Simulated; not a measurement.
# BN: second-harmonic generation and kin

How strongly does BN double the frequency of light? The cell comes from an older database entry, whose edges can differ from later determinations, mostly by under a per cent.

Calculated with an electronic-structure code; DFT, PBE, plane-wave PAW, default files, scalar-relativistic, independent-particle optical response without local fields.

The database entry behind the starting cell has ideal inner coordinates that were not refined, so it need not match the best structure at ambient conditions.

### Step 1. The starting structure

It takes space group P6_3mc (No. 186, hexagonal). The conventional cell has a = 2.536 Å, b = 2.536 Å, c = 4.199 Å, α = 90.00°, β = 90.00°, γ = 120.00°. N has 4 B at 1.56 to 1.57 Å nearest. Nearest to B lie 4 N at 1.56 to 1.57 Å. Farther neighbours and most contacts between anions are not listed.

### Step 2. Ground state and bands

First the ground state: is it a metal or has it a gap?

This step: DFT, PBE, plane-wave PAW, default files, scalar-relativistic, ground state.

File input.yaml:

```yaml
crystal:
  lattice:
    - [2.536, 0.0, 0.0]
    - [-1.268, 2.196240424, 0.0]
    - [0.0, 0.0, 4.199]
  atoms:
    - { symbol: "N", position: [0.3333333333, 0.6666666667, 0.875] }
    - { symbol: "N", position: [0.6666666667, 0.3333333333, 0.375] }
    - { symbol: B, position: [0.3333333333, 0.6666666667, 0.5] }
    - { symbol: B, position: [0.6666666667, 0.3333333333, 0.0] }
kpoints:
  mp_grid: { grid: [10, 10, 5] }
  band_path:
    path:
      - [[0.0, 0.0, 0.0], [0.5, 0.0, 0.0], [0.33333333, 0.33333333, 0.0], [0.0, 0.0, 0.0], [0.0, 0.0, 0.5], [0.5, 0.0, 0.5], [0.33333333, 0.33333333, 0.5], [0.0, 0.0, 0.5]]
      - [[0.5, 0.0, 0.5], [0.5, 0.0, 0.0]]
      - [[0.33333333, 0.33333333, 0.0], [0.33333333, 0.33333333, 0.5]]
    npoints: 6
scf:
  occupations: { method: fermi_dirac, width: 0.05 }
  n_extra_bands: 8
hamiltonian:
  xc: pbe
  pseudopotentials: { kind: paw }
output:
  forces: true
  stress: true
  populations: true
  write_bands: true
  write_density: true
  write_potential: true
  elf: true
  volumetric_format: npy
```

Run with:

```
> dft run input.yaml --threads 4 --pin off --max-ram 8192MiB --backend cpu --events-out ev --progress --plain --runs-dir out
```

Numbers of over 12 decimals in the logs are rounded to 6 here.

What it wrote:

```text
[...]
Crystal: 4 atoms, lattice volume = 23.387 Å³
Basis set: ecut = 420 eV, 465 PW (Γ), exchange–correlation on 36×36×60 points (8 copies of the dense FFT grid, shifted against one another)
Bands: 16, of which v1, the nominal top of the filled ones, is band 8 counted from 1 (7 counted from 0)
[...]
Space group: P63mc (ITA 186), of the structure as read, at distance tolerance 2.9e-5 Å
k-points: 42 of 500 (time reversal used)
[...]
preconditioner: auto → none  [insulator: Δε(μ)=5.397 eV  Ē_g=20.199 eV  σ=0.050 eV  W_gap=1.00  n_scr=2 (ndim 8)  ℏωp=30.7 eV  f_vac=0.000  D(μ)=0.00/eV (n_scr^D=0)  ε∞_Penn≈3.3]
[...]
SCF 1 converged in 6 iterations: F = -1084.470725 eV  dr2 = 3.20e-11
[...]
SCF converged after 6 iterations
Free energy (F): -1084.470725 eV
[...]
Fermi energy:    14.175199 eV
[...]
```

Wall time 1.3 s (4 threads of Arm Neoverse V2, shared host); peak memory 0.29 GiB; 3.1 s of CPU time.

This step gave:

```
free energy                  : -1084.4707 eV
Fermi energy                 : 14.18 eV
gap by band count            : 5.415 eV
electrons                    : 16
symmetry operations          : 12
pressure                     : 7.975 GPa
gap on the k-mesh            : 5.415 eV
volume                       : 23.39 Å³
gap on the path              : 5.218 eV
least direct gap on the path : 8.361 eV
```

There is a gap, 5.22 eV on the path. The cell is left with a pressure of 8.0 GPa and forces up to 0.06 eV/Å, as it stands unrelaxed at this level.

### Step 3. Spectrum

The spectrum is a sum over vertical transitions between filled and empty bands at the fixed density, so many empty bands are needed.

This step: DFT, PBE, plane-wave PAW, default files, scalar-relativistic, independent-particle optical response without local fields.

input.yaml, the sections that differ from step 2:

```yaml
kpoints:
  mp_grid: { grid: [10, 10, 5] }
scf:
  occupations: { method: fixed }
output:
  optics:
    e_range: [0, 22]
    de: 0.05
    sigma: 0.15
    nscf_kmesh: { grid: [15, 15, 8] }
    bands: { spectra_wanted_up_to: 22 }
# crystal, hamiltonian: as in step 2
```

What it wrote:

```text
[...]
Crystal: 4 atoms, lattice volume = 23.387 Å³
Basis set: ecut = 420 eV, 465 PW (Γ)
Bands: 12, of which v1, the nominal top of the filled ones, is band 8 counted from 1 (7 counted from 0)
Symmetry: 12 space group operations
[...]
k-points: 42 of 500 (time reversal used)
[...]
SCF iter   1: F=—  HF=-1084.470335 eV  |F-HF|=—  |Δ(HF+E_count)|=         —  Δρ=2.99e-3  dr2=1.07e-3  ethr=1.77e-3  ⟨swp⟩=4.7  Hψ=2399  notcnv=0  defer=66
[...]
SCF iter   7: F=-1084.470713 eV  HF=-1084.470713 eV  |F-HF|=2.27e-12  |Δ(HF+E_count)|=  5.08e-10  Δρ=9.46e-8  dr2=8.34e-13  ethr=1.00e-12  ⟨swp⟩=4.5  Hψ=2017  notcnv=0
SCF 1 converged in 7 iterations: F = -1084.470713 eV  dr2 = 8.34e-13
[...]
NSCF: frozen V_eff on 135 k-points
[...]
output.optics: what the bands over the 25 summed would add to eps1, eps2 and the energy-loss function is held between a lower and an upper bound (5 Lanczos steps). eps1, eps2 and their loss function (loss_summed_bands) are given on every row as the summed bands alone make them. Along an axis, on a row where the two bounds hold the loss function to about 1 % of the greater of itself and 0.5 % of |1/eps|, its cell (loss_completed) is given, with the completed eps1 and eps2 that it is formed of (a cell that is left empty reads nan in the table and null in the record). The two bounds hold it so along every axis on all 441 rows up to 22.000 eV. [rest of the remark cut]
SCF converged after 7 iterations
Free energy (F): -1084.470713 eV
[...]
Internal energy: -1084.470713 eV  (E = F + TS)
E sigma→0 (E₀):  -1084.470713 eV
Fermi energy:    11.493935 eV
[...]
--- Band table (eV; the first three rows and the last of 42) ---
  k-point 0: bands = [... 4 lower, 9.3605, 11.2472, 11.4939, 11.4939, 19.9482, 19.9482, 20.1246, 21.1760]
  k-point 1: bands = [... 4 lower, 9.5296, 9.9835, 11.2437, 11.2437, 20.2336, 20.2336, 20.6221, 21.1647]
  k-point 2: bands = [... 4 lower, 9.9999, 9.9999, 10.6480, 10.6480, 21.0033, 21.0033, 21.0458, 21.1359]
  k-point 41: bands = [... 4 lower, 3.6678, 4.5924, 8.0062, 8.4367, 20.1619, 20.8298, 21.6311, 23.2233]
```

The job ended after 11 s (4 threads; peak memory 0.66 GiB; 41 s of CPU time).

Reading the cycles: dr2 is the Hartree energy of the density residual (eV), the measure of convergence; HF is the Harris–Foulkes estimate of the energy, which meets the free energy F at convergence.

Numbers from this step:

```
electronic dielectric constant ε∞, mean over x, y and z (by symmetry where fewer were run) : 4.708
absorption onset, first axis (α over 10⁴ cm⁻¹, or the direct gap if that lies higher)      : 8.477 eV
main peak of Im epsilon, first axis                                                        : 10.80 eV
least direct gap on the mesh                                                               : 8.363 eV
bands summed                                                                               : 25
spectra valid up to                                                                        : 31.46 eV
program's estimate of the k-sum error in Im epsilon                                        : 0.11 %
electrons in the f-sum                                                                     : 13.00
```

Table of Im ε by photon energy; read off at these points:

| photon energy (eV) | E ∥ x or y | E ∥ z |
| --- | --- | --- |
| 8.00 | 0 | 0 |
| 8.50 | 0.0848 | 0.420 |
| 9.00 | 0.615 | 2.62 |
| 9.50 | 1.64 | 5.42 |
| 10.00 | 4.10 | 10.4 |
| 10.50 | 10.9 | 14.0 |
| 10.70 | 17.0 | 15.4 |
| 10.80 | 18.0 | 15.3 |
| 11.00 | 15.9 | 14.6 |
| 11.50 | 12.9 | 9.95 |
| 12.00 | 12.9 | 8.59 |
| 12.50 | 9.36 | 7.56 |
| 13.00 | 7.78 | 8.31 |
| 13.50 | 8.16 | 9.87 |
| 14.00 | 8.14 | 8.22 |
| 14.50 | 7.21 | 6.22 |
| 15.00 | 5.80 | 5.23 |
| 15.50 | 4.72 | 4.39 |
| 16.00 | 3.80 | 3.59 |
| 16.50 | 3.48 | 3.37 |
| 17.00 | 2.94 | 2.32 |
| 17.50 | 2.48 | 2.05 |
| 18.00 | 2.00 | 1.60 |
| 18.50 | 2.04 | 1.52 |
| 19.00 | 1.78 | 1.38 |
| 19.50 | 1.57 | 1.64 |
| 20.00 | 1.42 | 1.57 |
| 20.50 | 1.30 | 1.44 |
| 21.00 | 1.23 | 1.39 |
| 21.50 | 1.08 | 1.48 |
| 22.00 | 1.09 | 1.25 |

The Im ε (E ∥ x or y) has its highest peak at 10.8 eV. 

### Step 4. Second-order susceptibility

The static χ(2) follows from first-order wave functions by the 2n+1 theorem, local fields included.

This step: DFT, PBE, plane-wave PAW, default files, scalar-relativistic, static second-order response by perturbation theory.

Changes to input.yaml since step 3:

```diff
@@ -17,8 +17,3 @@
   pseudopotentials: { kind: paw }
-output:
-  optics:
-    e_range: [0, 22]
-    de: 0.05
-    sigma: 0.15
-    nscf_kmesh: { grid: [15, 15, 8] }
-    bands: { spectra_wanted_up_to: 22 }
+dielectric:
+  raman: true
```

What it wrote:

```text
[...]
Crystal: 4 atoms, lattice volume = 23.387 Å³
Basis set: ecut = 420 eV, 465 PW (Γ), exchange–correlation on 36×36×60 points (8 copies of the dense FFT grid, shifted against one another)
Bands: 12, of which v1, the nominal top of the filled ones, is band 8 counted from 1 (7 counted from 0)
[...]
k-points: 141 of 500 (irreducible under 2 space group operations, time reversal used)
[...]
SCF 1 converged in 7 iterations: F = -1084.470725 eV  dr2 = 7.24e-13
[...]
DFPT response loops at Γ: preconditioner auto → none (the input reference at scf.mixing.eps_inf says where Resta's filter doesn't serve); β = 0.50; Broyden in place of MSR1
[...]
Bands: 9, of which v1, the nominal top of the filled ones, is band 8 counted from 1 (7 counted from 0)
k-points: 224 of 1568 (irreducible under 4 space group operations, time reversal used)
[...]
SCF 1 converged in 5 iterations: F = -1084.476072 eV  dr2 = 4.00e-11
[...]
SCF converged after 7 iterations
Free energy (F): -1084.470725 eV
[...]
Fermi energy:    11.493933 eV
[...]
ε∞ (high-frequency dielectric tensor):
[...]
solved inside a basis spanned on kpoints, on 14×14×8 k-points: ε∞ is read to err by 1.2e-2, Z* by 7.4e-3 e (field_mesh: kpoints solves on kpoints); Z* is corrected for what the basis lacks
[...]
```

Wall time 91 s (4 threads); peak memory 1.3 GiB.

This step gave:

```
largest chi(2) component at low energy : 5.398 pm/V
```

Static second-order susceptibility; symmetry ties some of these components together. Chi2, by row:

| component | χ(2) (pm/V) | d (pm/V) |
| --- | --- | --- |
| xxz | -2.75 | -1.38 |
| yyz | -2.75 | -1.38 |
| zzz | 5.4 | 2.7 |

### Step 5. Results

| Property | Result |
| --- | --- |
| gap on the path | 5.22 eV |
| least direct gap on the path | 8.36 eV |
| electronic dielectric constant ε∞, mean over x, y and z (by symmetry where fewer were run) (independent particles) | 4.71 |
| absorption onset, first axis (α over 10⁴ cm⁻¹, or the direct gap if that lies higher) | 8.48 eV |
| main peak of Im epsilon, first axis | 10.8 eV |
| largest chi(2) component at low energy (second-order susceptibility) | 5.40 pm/V |

In words: The largest component at low energy is 5.40 pm/V. In the base spectrum excitons and phonon-assisted transitions are missing, and so are local fields; PBE gaps are as a rule too small, which pulls the onset down and ε∞ up. In the base run ε includes the program's bounded estimate of what the bands above those summed add.

[Logs are printed without paths, hosts, clocks, repeated set-up lines and the standing remarks that a program may print on its own settings, such as how far it seeks lower states.]

[Hosts, paths, dates, database ids (printed as entryN), source tags and the programs' standing remarks are cut or masked in the printed files.]
